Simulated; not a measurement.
## KMgH3 (Pm-3m): a band-gap study from PBE to G0W0 at the band limit

The study climbs from cheap functionals to G0W0 on KMgH3 (Pm-3m) and then asks what each convergence step is worth.

Program: an electronic-structure code. Level of theory: density functionals, hybrids, G0W0, plane waves, PAW. Results are calculated unless marked as measured.

Most raw output is cut from this account.

In doubt: masses and optical values from hybrid runs of this build are listed as unsure (step 10), which bears on the screening that GW takes from such a start.

## 1. Set-up

The structure is cubic, space group Pm-3m (No. 221). The conventional cell has a = 4.025 Å, b = 4.025 Å, c = 4.025 Å, α = 90.00°, β = 90.00°, γ = 90.00°. K has 12 H at 2.85 Å nearest. Mg has 6 H at 2.01 Å nearest. H has 2 Mg at 2.01 Å and 8 H at 2.85 Å and 4 K at 2.85 Å nearest. Farther neighbours are not listed.

The cell and positions come from the Crystallography Open Database and are kept as given unless a step says otherwise. The default PAW set here is soft_2. Its files were made with PBE.

## 2. PBE bands

The cheap functional maps the bands first; the places of the edges decide which points the dearer methods must see.

This step: DFT, PBE, plane waves, PAW.

Input file input.yaml:

```yaml
crystal:
  lattice:
    - [4.025, 0.0, 0.0]
    - [0.0, 4.025, 0.0]
    - [0.0, 0.0, 4.025]
  atoms:
    - { symbol: K, position: [0.0, 0.0, 0.0] }
    - { symbol: Mg, position: [0.5, 0.5, 0.5] }
    - { symbol: H, position: [0.0, 0.5, 0.5] }
    - { symbol: H, position: [0.5, 0.0, 0.5] }
    - { symbol: H, position: [0.5, 0.5, 0.0] }
kpoints:
  mp_grid: { grid: [6, 6, 6] }
  band_path:
    path:
      - [[0.0, 0.0, 0.0], [0.0, 0.5, 0.0], [0.5, 0.5, 0.0], [0.0, 0.0, 0.0], [0.5, 0.5, 0.5], [0.0, 0.5, 0.0]]
      - [[0.5, 0.5, 0.5], [0.5, 0.5, 0.0]]
    npoints: 10
hamiltonian:
  xc: pbe
scf:
  occupations: { method: fermi_dirac, width: 0.02 }
  n_extra_bands: 5
output:
  eigenvalues: true
  forces: true
  stress: true
  write_density: true
  write_potential: true
  elf: true
  volumetric_format: npy
```

The run is started by

```console
$ dft run input.yaml --threads 3 --pin off --max-ram 64512MiB --backend cuda --events-out ev --progress --plain --runs-dir out --devices 1 --max-vram 24GiB  # rebuilt from the run's record
```

It took 2.2 s on 1 × NVIDIA H100 80GB HBM3 (shared by 3 runs) with 3 threads of AMD EPYC 7R13 (Zen 3), shared host; peak memory 0.94 GiB.

Numbers from this step:

```
pressure             : -0.03507 GPa
filled bands         : 11
gap                  : 2.451 eV
valence top at       : X
conduction bottom at : R
least direct gap     : 4.502 eV
```

The gap is indirect, with the least direct gap 2.05 eV higher.

The electronic bands at the labelled points (eV, zero at the top of the highest nominally filled band):

| point | band 8 | band 9 | band 10 | band 11 | band 12 | band 13 | band 14 | band 15 |
| --- | --- | --- | --- | --- | --- | --- | --- | --- |
| Γ | -12.38 | -5.42 | -0.44 | -0.44 | 5.87 | 5.87 | 5.87 | 8.17 |
| halfway | -12.37 | -4.85 | -1.33 | -0.24 | 5.66 | 5.66 | 6.30 | 6.92 |
| X | -12.36 | -3.78 | -2.71 | 0.00 | 5.44 | 5.44 | 5.97 | 7.59 |
| halfway | -12.35 | -3.46 | -2.34 | -0.85 | 4.90 | 5.87 | 5.92 | 7.49 |
| M | -12.34 | -2.86 | -1.90 | -1.90 | 3.71 | 6.26 | 6.96 | 6.96 |
| halfway | -12.36 | -4.36 | -1.30 | -0.88 | 5.05 | 5.84 | 6.02 | 7.80 |
| Γ | -12.38 | -5.42 | -0.44 | -0.44 | 5.87 | 5.87 | 5.87 | 8.17 |
| halfway | -12.45 | -3.93 | -1.28 | -1.28 | 3.84 | 6.37 | 6.37 | 7.49 |
| R | -12.51 | -2.05 | -2.05 | -2.05 | 2.45 | 5.75 | 5.75 | 5.75 |
| halfway | -12.44 | -3.14 | -2.16 | -1.25 | 4.30 | 5.22 | 5.71 | 7.14 |
| X | -12.36 | -3.78 | -2.71 | 0.00 | 5.44 | 5.44 | 5.97 | 7.59 |
| jump to R | -12.51 | -2.05 | -2.05 | -2.05 | 2.45 | 5.75 | 5.75 | 5.75 |
| halfway | -12.43 | -2.51 | -1.97 | -1.97 | 3.86 | 4.55 | 6.21 | 6.21 |
| M | -12.34 | -2.86 | -1.90 | -1.90 | 3.71 | 6.26 | 6.96 | 6.96 |

ELF in the ac plane at fractional y = 0.500, with atoms of Mg and H within 0.2 Å of it. It is the smooth field of the valence electrons, not physical close to the nuclei.

Values in units of 1e-1, 14 rows by 14 columns, each cell a mean:
```
 0.2  0.2  1.1  4.6  9.3  9.9 10.0 10.0 10.0  9.9  8.0  3.3  0.5  0.2
 0.5  0.5  0.9  2.7  7.7  9.6 10.0 10.0  9.9  9.4  5.8  2.0  0.6  0.5
 3.9  3.0  1.6  1.5  3.5  5.9  6.8  6.8  6.6  5.4  2.4  1.4  2.0  3.3
 8.6  7.6  4.3  2.0  1.2  1.2  1.1  1.1  1.1  1.2  1.4  2.4  5.8  8.0
 9.9  9.8  8.4  4.0  0.5  1.0  2.6  3.0  2.1  0.7  1.2  5.4  9.4  9.9
10.0 10.0  9.4  4.7  0.6  2.8  4.0  3.8  3.9  2.1  1.1  6.6  9.9 10.0
10.0 10.0  9.6  4.8  1.0  3.7  3.1  2.3  3.8  3.0  1.1  6.8 10.0 10.0
10.0 10.0  9.5  4.8  0.8  3.4  3.7  3.1  4.0  2.6  1.1  6.8 10.0 10.0
10.0  9.9  8.8  4.3  0.5  1.4  3.4  3.7  2.8  1.0  1.2  5.9  9.6  9.9
 9.6  9.1  6.2  2.7  0.7  0.5  0.8  1.0  0.6  0.5  1.2  3.5  7.7  9.3
 5.4  4.2  2.0  1.5  2.7  4.3  4.8  4.8  4.7  4.0  2.0  1.5  2.7  4.6
 1.3  1.0  0.9  2.0  6.2  8.8  9.5  9.6  9.4  8.4  4.3  1.6  0.9  1.1
 0.2  0.2  1.0  4.2  9.1  9.9 10.0 10.0 10.0  9.8  7.6  3.0  0.5  0.2
 0.1  0.2  1.3  5.4  9.6 10.0 10.0 10.0 10.0  9.9  8.6  3.9  0.5  0.2
```
Columns run along a (4.0 Å), rows up along c (4.0 Å). Atoms in or near the plane, at fractional coordinates: Mg at (0.50, 0.50), H at (0.00, 0.50), H at (0.50, 0.00).

Electrostatic potential energy in the ac plane at fractional y = 0.500, with atoms of Mg and H within 0.2 Å of it. With pseudopotentials it is smooth inside the atoms' cores, unlike the true potential.

Ten even steps from '0' (-57 eV) to '9' (7 eV), each cell a mean:
```
99999965899999
99999998999999
99999999999999
99999888899999
99998754679999
78998510268998
26997300048985
47997400158996
99998743578999
99999877889999
99999999999999
99999999999999
99999976899999
99999942799999
```
Columns run along a (4.0 Å; values clipped at the 3rd and 97th percentile), rows up along c (4.0 Å). Atoms in or near the plane, at fractional coordinates: Mg at (0.50, 0.50), H at (0.00, 0.50), H at (0.50, 0.00).

## 3. LDA

A second semilocal functional shows how much of the gap hangs on that choice alone.

This step: DFT, LDA, plane waves, PAW.

Input file input.yaml:

```yaml
crystal:
  lattice:
    - [4.025, 0.0, 0.0]
    - [0.0, 4.025, 0.0]
    - [0.0, 0.0, 4.025]
  atoms:
    - { symbol: K, position: [0.0, 0.0, 0.0] }
    - { symbol: Mg, position: [0.5, 0.5, 0.5] }
    - { symbol: H, position: [0.0, 0.5, 0.5] }
    - { symbol: H, position: [0.5, 0.0, 0.5] }
    - { symbol: H, position: [0.5, 0.5, 0.0] }
kpoints:
  mp_grid: { grid: [6, 6, 6] }
  band_path:
    path: [[0.0, 0.0, 0.0], [0.0, 0.5, 0.0], [0.5, 0.5, 0.0], [0.5, 0.5, 0.5]]
    npoints: 1
hamiltonian:
  xc: lda
scf:
  occupations: { method: fixed }
  n_extra_bands: 5
output:
  eigenvalues: true
  forces: true
  stress: true
```

It took 4.9 s on 1 × NVIDIA H100 80GB HBM3 (shared by 3 runs) with 3 threads; peak memory 0.89 GiB; 4.4 s of CPU time.

This step gave:

```yaml
pressure: -2.945 GPa
gap: 2.057 eV
valence_top_at: X
conduction_bottom_at: R
least_direct_gap: 4.217 eV
```

The gap stands −0.39 eV against PBE.

## 4. PBEsol

This step: DFT, PBEsol, plane waves, PAW.

input.yaml: that of step 3 with these lines changed.

```diff
@@ -17,3 +17,3 @@
 hamiltonian:
-  xc: lda
+  xc: pbesol
 scf:
```

Elapsed: 5.9 s, on 1 × NVIDIA H100 80GB HBM3 (shared by 3 runs) with 3 threads; peak memory 0.94 GiB.

Numbers from this step:

- pressure: -1.239 GPa
- gap: 2.245 eV
- valence top at: X
- conduction bottom at: R
- least direct gap: 4.367 eV

The gap stands −0.21 eV against PBE.

## 5. DDH-PBE0

Here the share of exact exchange is set once to one over ε∞ of the semilocal ground state, the screening that GW applies at long range.

This step: DFT, dielectric-dependent PBE0 (fraction 1/eps_inf of PBE), plane waves, PAW.

input.yaml: that of step 4 with these lines changed.

```diff
@@ -11,4 +11,5 @@
     - { symbol: H, position: [0.5, 0.5, 0.0] }
+  host: atoms
 kpoints:
-  mp_grid: { grid: [6, 6, 6] }
+  mp_grid: { grid: [4, 4, 4] }
   band_path:
@@ -17,3 +18,6 @@
 hamiltonian:
-  xc: pbesol
+  xc:
+    exchange: pbe
+    correlation: pbe
+    exx: { coeff: inverse_dielectric }
 scf:
@@ -23,3 +27 @@
   eigenvalues: true
-  forces: true
-  stress: true
```

Run time: 8.7 s. Hardware: 1 × NVIDIA H100 80GB HBM3 (shared by 3 runs) with 3 threads; peak memory 1.2 GiB.

Numbers from this step:

```yaml
gap: 4.416 eV
valence_top_at: X
conduction_bottom_at: R
least_direct_gap: 6.723 eV
exact_exchange_fraction: 0.2817
```

The gap stands +1.97 eV against PBE; the share of exchange is 0.282, one over an ε∞ of 3.5.

## 6. Dielectric tensor

The response to a uniform field gives ε∞, a yardstick for the screening that GW builds on its mesh.

This step: dielectric response by perturbation theory, PBE, plane waves, PAW.

Input file input.yaml:

```yaml
crystal:
  lattice:
    - [4.025, 0.0, 0.0]
    - [0.0, 4.025, 0.0]
    - [0.0, 0.0, 4.025]
  atoms:
    - { symbol: K, position: [0.0, 0.0, 0.0] }
    - { symbol: Mg, position: [0.5, 0.5, 0.5] }
    - { symbol: H, position: [0.0, 0.5, 0.5] }
    - { symbol: H, position: [0.5, 0.0, 0.5] }
    - { symbol: H, position: [0.5, 0.5, 0.0] }
kpoints:
  mp_grid: { grid: [6, 6, 6] }
hamiltonian:
  xc: pbe
scf:
  occupations: { method: fixed }
dielectric: {}
```

It took 6.4 s on 1 × NVIDIA H100 80GB HBM3 (shared by 3 runs) with 3 threads; peak memory 1.1 GiB; 9.6 s of CPU time.

This step gave:

| Quantity | Value |
| --- | --- |
| stated error of ε∞ | 0.0088 |

One over ε∞ averages 0.28, near the quarter of exact exchange in PBE0.

High-frequency dielectric tensor:

```
3.55 0.00 0.00
0.00 3.55 0.00
0.00 0.00 3.55
```

## 7. G0W0, 4×4×4 mesh, 68 empty bands, screening to 60 eV

G0W0 replaces the xc potential by the self-energy, built once from these orbitals. Only a window of levels is corrected, while the sums run over the empty bands that the input names.

This step: G0W0 on PBE, plane waves, PAW.

input.yaml, the sections that differ from step 6:

```yaml
kpoints:
  mp_grid: { grid: [4, 4, 4] }
gw:
  n_empty_bands: 68
  ecut_chi: 60
  qp_bands: [v2, c2]
  qp_kpoints: band_edges
  screening: { model: contour_deformation }
# crystal, hamiltonian, scf: as in step 6
# dielectric: removed
```

Elapsed: 3.2 s, on 1 × NVIDIA H100 80GB HBM3 (shared by 3 runs) with 3 threads; peak memory 1 GiB; 4.3 s of CPU time.

This step gave:

```yaml
bands_summed: 79
rpa_eps_infinity_on_this_mesh_eigenvalues: 3.269, 3.269, 3.269
plane_waves_in_the_screening_matrix: 81
g0w0_gap_on_the_mesh: 4.334 eV
k_of_the_valence_top: 0, 0, -0.5
k_of_the_conduction_bottom: -0.5, -0.5, -0.5
starting_gap_on_the_mesh: 2.451 eV
least_direct_g0w0_gap_on_the_computed_points: 6.562 eV
```

The gap on the mesh goes from 2.45 eV to 4.33 eV, a correction of +1.88 eV. Between the two edge states, bare exchange in place of the xc potential would open the gap by 7.39 eV, and correlation takes back 5.50 eV.

## 8. G0W0, 4×4×4 mesh, 194 empty bands, screening to 120 eV

Another rung: the empty bands reach about as high as the screening cutoff, so the two stay in balance.

input.yaml: that of step 7 with these lines changed.

```diff
@@ -18,4 +18,4 @@
 gw:
-  n_empty_bands: 68
-  ecut_chi: 60
+  n_empty_bands: 194
+  ecut_chi: 120
   qp_bands: [v2, c2]
```

Run time: 5.2 s. Hardware: 1 × NVIDIA H100 80GB HBM3 (shared by 3 runs) with 3 threads; peak memory 1.1 GiB; 5.7 s of CPU time.

Numbers from this step:

- bands summed: 205
- RPA ε∞ on this mesh (eigenvalues): 3.271, 3.271, 3.271
- plane waves in the screening matrix: 179
- G0W0 gap on the mesh: 4.489 eV
- k of the valence top: 0, 0, -0.5
- k of the conduction bottom: -0.5, -0.5, -0.5
- starting gap on the mesh: 2.451 eV
- least direct G0W0 gap on the computed points: 6.626 eV

Against the run with 4×4×4 mesh, 68 empty bands, screening to 60 eV, the gap moves by +0.16 eV.

## 9. G0W0, 4×4×4 mesh, 418 empty bands, screening to 200 eV

input.yaml: that of step 8 with these lines changed.

```diff
@@ -18,4 +18,4 @@
 gw:
-  n_empty_bands: 194
-  ecut_chi: 120
+  n_empty_bands: 418
+  ecut_chi: 200.0
   qp_bands: [v2, c2]
```

It took 7.5 s on 1 × NVIDIA H100 80GB HBM3 (shared by 3 runs) with 3 threads; peak memory 1.4 GiB; 12 s of CPU time.

This step gave:

- bands summed: 429
- RPA ε∞ on this mesh (eigenvalues): 3.270, 3.270, 3.270
- plane waves in the screening matrix: 437
- q-points in the mesh: 64
- G0W0 gap on the mesh: 4.582 eV
- k of the valence top: 0, 0, -0.5
- k of the conduction bottom: -0.5, -0.5, -0.5
- starting gap on the mesh: 2.451 eV
- Z at the valence top: 0.7700
- Z at the conduction bottom: 0.8142
- least direct G0W0 gap on the computed points: 6.678 eV

Against the run with 4×4×4 mesh, 194 empty bands, screening to 120 eV, the gap moves by +0.09 eV.

Limits: finite bands, cutoff and mesh; coarse k mesh. v1 is the top filled band, c1 the lowest empty one. Levels before and after the correction, in eV, zero at the valence-band top of each column:

|  | conduction bottom | valence top |
| --- | --- | --- |
| Kohn-Sham | 2.45 | 0.00 |
| G0W0 | 4.58 | 0.00 |

|  | level | occupation | energy (eV) |
| --- | --- | --- | --- |
| Kohn-Sham | (0 0 -0.5) v2 | 2 | -2.708 |
| Kohn-Sham | (0 0 -0.5) v1 | 2 | 0.000 |
| Kohn-Sham | (0 0 -0.5) c1-c2 | 0 | 5.441 |
| Kohn-Sham | (-0.5 -0.5 -0.5) v2-v1 | 2 | -2.051 |
| Kohn-Sham | (-0.5 -0.5 -0.5) c1 | 0 | 2.451 |
| Kohn-Sham | (-0.5 -0.5 -0.5) c2 | 0 | 5.754 |
| G0W0 | (0 0 -0.5) v2 | 2 | -2.730 |
| G0W0 | (0 0 -0.5) v1 | 2 | 0.000 |
| G0W0 | (0 0 -0.5) c1-c2 | 0 | 7.840 |
| G0W0 | (-0.5 -0.5 -0.5) v2-v1 | 2 | -2.096 |
| G0W0 | (-0.5 -0.5 -0.5) c1 | 0 | 4.582 |
| G0W0 | (-0.5 -0.5 -0.5) c2 | 0 | 7.825 |

The parts of the quasiparticle energy at the two band edges (eV; QP = start + Σx + Σc − Vxc):

| run | edge | start | Σx | Σc | Vxc | Z | QP |
| --- | --- | --- | --- | --- | --- | --- | --- |
| 79 bands | valence top | 3.04 | -14.69 | 2.27 | -11.32 | 0.78 | 1.94 |
| 79 bands | conduction bottom | 5.49 | -5.69 | -3.23 | -9.71 | 0.81 | 6.27 |
| 205 bands | valence top | 3.04 | -14.69 | 1.97 | -11.32 | 0.77 | 1.64 |
| 205 bands | conduction bottom | 5.49 | -5.69 | -3.38 | -9.71 | 0.81 | 6.13 |
| 429 bands | valence top | 3.04 | -14.69 | 1.85 | -11.32 | 0.77 | 1.52 |
| 429 bands | conduction bottom | 5.49 | -5.69 | -3.41 | -9.71 | 0.81 | 6.10 |

## 10. G0W0@HSE06, 4×4×4 mesh, 418 empty bands, screening to 200 eV

One-shot GW remembers its start. Another functional's orbitals and levels show by how much.

This step: G0W0 on HSE06, plane waves, PAW.

input.yaml: that of step 9 with these lines changed.

```diff
@@ -14,3 +14,3 @@
 hamiltonian:
-  xc: pbe
+  xc: hse06
 scf:
```

Wall time 18 s (1 × NVIDIA H100 80GB HBM3 (shared by 3 runs) with 3 threads); peak memory 1.5 GiB.

This step gave:

- bands summed: 429
- RPA ε∞ on this mesh (eigenvalues): 2.824, 2.824, 2.824
- plane waves in the screening matrix: 437
- G0W0 gap on the mesh: 5.206 eV
- k of the valence top: 0, 0, -0.5
- k of the conduction bottom: -0.5, -0.5, -0.5
- starting gap on the mesh: 3.467 eV
- least direct G0W0 gap on the computed points: 7.403 eV

Against the run with 4×4×4 mesh, 418 empty bands, screening to 200 eV on PBE, the gap moves by +0.62 eV, while the start moved by +1.02 eV.

(Continued in part 2 of 2.)

[Paths, hosts, dates, memory and timing lines, banners, echoed tables and standing remarks are left out of the program output.]

[Logs are printed without paths, hosts, clocks, repeated set-up lines and the standing remarks that a program may print on its own settings, such as how far it seeks lower states.]

[Runs of the session that timed out or met a known fault of the program may be left out.]

[Cells called generated may have been cut or substituted from an entry of the Crystallography Open Database or the Materials Project.]

[Hosts, paths, dates, database ids (printed as entryN), source tags and the programs' standing remarks are cut or masked in the printed files.]
